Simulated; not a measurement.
# Germanium (Fd-3m, 2 atoms a cell): how G0W0 depends on its starting point, part 2 of 2

Aim: G0W0 for Germanium (Fd-3m, 2 atoms a cell) on several starting functionals, at one mesh, band count and screening cutoff.

G0W0 on several functionals, plane waves, PAW. Known limits of the many-body steps: not at the basis limit; mesh may overstate the screening; screening runs away on this mesh; no spin-orbit coupling; coarse k mesh.

So far. Step 2 (G0W0 on r2SCAN): The gap on the mesh goes from 0.44 eV to 0.79 eV, a correction of +0.35 eV, though a band edge has moved to another state. Step 3 (G0W0 on HSE06): Against the run with 6×6×6 mesh, 102 empty bands, screening to 100 eV, PAW set soft_1 files on r2SCAN, the gap moves by +0.16 eV, while the start moved by +0.37 eV.

In doubt: masses and optical values from hybrid runs of this build are listed as unsure (steps 3, 4, 5), which bears on the screening that GW takes from such a start.

### 4. G0W0 on PBE0

This step: G0W0 on PBE0, plane waves, PAW; PAW set soft_1.

File input.yaml:

```yaml
crystal:
  lattice:
    - [0.0, 2.82891, 2.82891]
    - [2.82891, 0.0, 2.82891]
    - [2.82891, 2.82891, 0.0]
  atoms:
    - { symbol: Ge, position: [0.0, 0.0, 0.0] }
    - { symbol: Ge, position: [0.25, 0.25, 0.25] }
kpoints:
  mp_grid: { grid: [6, 6, 6] }
hamiltonian:
  xc: pbe0
  pseudopotentials: { kind: paw, paw: { folder: soft_1 } }
scf:
  occupations: { method: fixed }
gw:
  n_empty_bands: 102
  ecut_chi: 100
  qp_bands: [v2, c2]
  qp_kpoints: band_edges
  screening: { model: contour_deformation }
```

Started as:

```
dft run input.yaml --threads 4 --pin off --max-ram 138240MiB --backend cuda --events-out ev --progress --plain --runs-dir out --devices 1 --max-vram 26GiB
```

Numbers of over 12 decimals in the logs are rounded to 6 here.

The log of the run:

```text
GPUs: using 1 of 1 available (devices: 1).
[...]
GPU FFT provider: cuFFT
GPU libraries: cuBLAS 13.8.2, cuFFT 12.4.0, cuSOLVER 12.3.4
Crystal: 2 atoms, lattice volume = 45.278 Å³
Basis set: ecut = 420 eV, 893 PW (Γ)
Bands: 18, of which v1, the nominal top of the filled ones, is band 14 counted from 1 (13 counted from 0)
Symmetry: 48 space group operations
[...]
k-points: 16 of 216
[...]
1    15     10.1771   -10.1024    -3.5944   -13.5318  0.8035    10.0123    10.0120  root
     1    16     12.5216    -8.2636    -4.0046   -11.9111  0.7888    12.1663    12.1645  root
[...]
15    13      3.7830   -14.5660     1.8722   -12.9115  0.7659     3.9999     4.0007  root
    15    14      3.7830   -14.5660     1.8722   -12.9115  0.7659     3.9999     4.0007  root
    15    15     11.9315    -7.3888    -3.9743   -10.9442  0.7965    11.5151    11.5126  root
    15    16     11.9315    -7.3888    -3.9743   -10.9442  0.7965    11.5151    11.5126  root
[key lines of the parts left out:]
Free energy (F): -8591.690661 eV
Fermi energy:    7.924189 eV
```

Elapsed: 28 s, on 1 × NVIDIA H100 80GB HBM3 (shared by 3 runs) with 4 threads of AMD EPYC 7R13 (Zen 3), shared host; peak memory 1.4 GiB; 38 s of CPU time.

This step gave:

- bands summed: 116
- RPA ε∞ on this mesh (eigenvalues): 17.43, 17.43, 17.43
- plane waves in the screening matrix: 113
- G0W0 gap on the mesh: 1.095 eV
- k of the valence top: 0, 0, 0
- k of the conduction bottom: 0, 0, -0.5
- starting gap on the mesh: 1.406 eV
- least direct G0W0 gap on the computed points: 1.360 eV

Against the run with 6×6×6 mesh, 102 empty bands, screening to 100 eV, PAW set soft_1 files on HSE06, the gap moves by +0.15 eV, while the start moved by +0.60 eV.

### 5. G0W0 on Hartree-Fock

This step: G0W0 on Hartree-Fock, plane waves, PAW; PAW set soft_1.

Edit input.yaml of step 4 so:

```diff
@@ -11,3 +11,3 @@
 hamiltonian:
-  xc: pbe0
+  xc: hf
   pseudopotentials: { kind: paw, paw: { folder: soft_1 } }
```

The log of the run:

```text
GPUs: using 1 of 1 available (devices: 1).
[...]
GPU FFT provider: cuFFT
GPU libraries: cuBLAS 13.8.2, cuFFT 12.4.0, cuSOLVER 12.3.4
Crystal: 2 atoms, lattice volume = 45.278 Å³
Basis set: ecut = 420 eV, 893 PW (Γ)
Bands: 18, of which v1, the nominal top of the filled ones, is band 14 counted from 1 (13 counted from 0)
Symmetry: 48 space group operations
[...]
k-points: 16 of 216
[...]
1    15     14.1140    -9.0124    -3.0446    -9.0528  0.8727    11.1396    11.1097  root
     1    16     16.3202    -7.5791    -3.1462    -7.6007  0.8670    13.2335    13.1956  root
[...]
12    13      2.8625   -15.1668     1.4149   -15.1410  0.8589     4.2431     4.2516  root
    12    14      2.8625   -15.1668     1.4149   -15.1410  0.8589     4.2431     4.2516  root
    12    15     13.1447    -6.4139    -2.8925    -6.4370  0.8780    10.3026    10.2753  root
    12    16     13.1447    -6.4139    -2.8925    -6.4370  0.8780    10.3026    10.2753  root
[key lines of the parts left out:]
Free energy (F): -8512.939999 eV
Fermi energy:    7.056882 eV
```

Wall time 25 s (1 × NVIDIA H100 80GB HBM3 (shared by 3 runs) with 4 threads); peak memory 1.4 GiB; 38 s of CPU time.

Numbers from this step:

```
bands summed                                 : 116
RPA ε∞ on this mesh (eigenvalues)            : 4.666, 4.666, 4.666
plane waves in the screening matrix          : 113
G0W0 gap on the mesh                         : 2.354 eV
k of the valence top                         : 0, 0, 0
k of the conduction bottom                   : 0, 0, -0.5
starting gap on the mesh                     : 5.939 eV
least direct G0W0 gap on the computed points : 2.895 eV
```

Against the run with 6×6×6 mesh, 102 empty bands, screening to 100 eV, PAW set soft_1 files on PBE0, the gap moves by +1.26 eV, while the start moved by +4.53 eV.

### 6. Side by side

All on the 6×6×6 mesh with 102 empty bands and screening to 100 eV. Times are wall times on 1 × NVIDIA H100 80GB HBM3 (shared by 3 runs) with 4 threads of AMD EPYC 7R13 (Zen 3), shared host, good to a factor of about two.

```tsv
start	starting gap (eV)	shift (eV)	G0W0 gap (eV)	RPA ε∞ (harmonic mean)	Z (valence, conduction)	time
r2SCAN	0.44	+0.35	0.79	90.35	0.77, 0.77	11 s
HSE06	0.81	+0.14	0.95	27.50	0.79, 0.79	21 s
PBE0	1.41	−0.31	1.10	17.43	0.80, 0.81	28 s
Hartree-Fock	5.94	−3.59	2.35	4.67	0.87, 0.88	25 s
```

The parts of the quasiparticle energy at the two band edges (eV; QP = start + Σx + Σc − Vxc):

```tsv
run	edge	start	Σx	Σc	Vxc	Z	QP
r2SCAN	valence top	8.35	-15.54	0.72	-14.65	0.77	8.19
r2SCAN	conduction bottom	8.82	-10.11	-3.52	-13.80	0.77	8.98
HSE06	valence top	8.23	-15.44	0.73	-14.59	0.79	8.10
HSE06	conduction bottom	9.04	-9.85	-3.48	-13.35	0.79	9.05
PBE0	valence top	7.92	-15.47	0.69	-14.90	0.80	8.04
PBE0	conduction bottom	9.33	-9.84	-3.42	-13.07	0.81	9.13
Hartree-Fock	valence top	7.06	-15.63	0.80	-15.58	0.87	7.81
Hartree-Fock	conduction bottom	13.03	-8.89	-2.91	-8.93	0.88	10.16
```

For a hybrid start, Vxc holds its share of exact exchange. Where G0W0 reorders the edges (r2SCAN and Hartree-Fock), the two states listed lie further apart at the start than the starting gap.

### 7. Outcome

* G0W0@r2SCAN: 0.79 eV (start 0.44 eV)
* G0W0@HSE06: 0.95 eV (start 0.81 eV)
* G0W0@PBE0: 1.10 eV (start 1.41 eV)
* G0W0@Hartree-Fock: 2.35 eV (start 5.94 eV)
* known limits: not at the basis limit; mesh may overstate the screening; screening runs away on this mesh; no spin-orbit coupling; coarse k mesh

What this shows: The starting gaps span 5.50 eV and the G0W0 gaps 1.56 eV. Between r2SCAN and Hartree-Fock, 1.56 eV of the 5.50 eV survives, 28 %. On PBE0 and Hartree-Fock the correction is negative: that start lies above its own G0W0 value. The smallest correction, +0.14 eV, is on HSE06, the start nearest to reproducing itself. Bands and cutoff are finite, so the gap is not at the basis limit. The miss can reach some tenths of an eV and take either sign; the mesh is an error of its own. The 6×6×6 mesh is coarse for this cell (its supercell is 24 Å along the shortest edge). The RPA ε∞ on it, from the r2SCAN start, is 90.35; such meshes misread the long-range screening, most where the gap is narrow. The program warns that the mesh is coarse for exact exchange, which bears on the hybrid start's gap. For the HSE06 start: The RPA ε∞ on this mesh reaches over 25; with a narrow direct gap a coarse mesh can overstate it, and the correction is then too small. For the r2SCAN start: On this mesh the RPA ε∞ passes 90, more than nearly any semiconductor shows; a coarse mesh does this where one point with a narrow direct gap carries much weight. The screening is then too strong, and the G0W0 gap should not be taken as the material's. The many-body steps are scalar-relativistic: spin-orbit coupling is not in them.

[Paths, hosts, dates, memory and timing lines, banners, echoed tables and standing remarks are left out of the program output.]

[Logs are printed without paths, hosts, clocks, repeated set-up lines and the standing remarks that a program may print on its own settings, such as how far it seeks lower states.]

[Runs of the session that timed out or met a known fault of the program may be left out.]

[Cells called generated may have been cut or substituted from an entry of the Crystallography Open Database or the Materials Project.]

[Hosts, paths, dates, database ids (printed as entryN), source tags and the programs' standing remarks are cut or masked in the printed files.]
